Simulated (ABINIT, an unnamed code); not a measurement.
Planning a run of ABINIT 10.8.3.22 (patched build) on LiBH4 (F-43m). The input:

```
acell 3*1.0 Angstrom
rprim 
  0.000000000000 2.855319000000 2.855319000000
  2.855319000000 0.000000000000 2.855319000000
  2.855319000000 2.855319000000 -0.000000000000
ntypat 3
znucl 3 5 1
natom 6
typat 1 2 3 3 3 3
xred 
  0.000000000000 0.000000000000 0.000000000000
  0.500000000000 0.500000000000 0.500000000000
  0.376786667500 0.376786667500 0.376786667500
  0.869639997500 0.376786667500 0.376786667500
  0.376786667500 0.376786667500 0.869639997500
  0.376786667500 0.869639997500 0.376786667500
pp_dirpath "pseudos"
pseudos "Li.upf, B.upf, H.upf"
ecut 34
ngkpt 4 4 4
nshiftk 1
shiftk 0 0 0
kptopt 1
chksymbreak 0
istwfk *1
occopt 1
irdwfk 1
optdriver 99
bs_calctype 1
mbpt_sciss 2.422 eV
bs_loband 3
nband 10
bs_exchange_term 1
bs_coulomb_term 11
bs_coupling 0
bs_algorithm 1
bs_freq_mesh 0 15 0.1 eV
zcut 0.15 eV
ecuteps 4
ecutwfn 17
inclvkb 2
irdscr 1
indata_prefix "in"
outdata_prefix "out"
tmpdata_prefix "tmp"
```

```sh
abinit run.abi > log
```

How long will it take on 1 MPI rank of Arm Neoverse V2, shared host, and how much memory?

It took 63 s; on shared hardware allow 31 s to 2.1 min. Peak host memory was 0.08 GiB.

The kernel grows as the square of the matrix size, and full diagonalisation as its cube.

[Paths, hosts, dates, memory and timing lines, banners, echoed tables and standing remarks are left out of the program output.]

[Logs are printed without paths, hosts, clocks, repeated set-up lines and the standing remarks that a program may print on its own settings, such as how far it seeks lower states.]

[Runs of the session that timed out or met a known fault of the program may be left out.]

[Hosts, paths, dates, database ids (printed as entryN), source tags and the programs' standing remarks are cut or masked in the printed files.]

[G0W0 gaps are taken among the corrected bands and points alone; a level outside them can change the order at an edge.]

[Where the unnamed code stands beside ABINIT at settings called matched, ABINIT's density can come from a denser mesh and the files from another edition; pairs whose starting gaps differed by over 0.03 eV were left out, so agreement reads better than it is.]
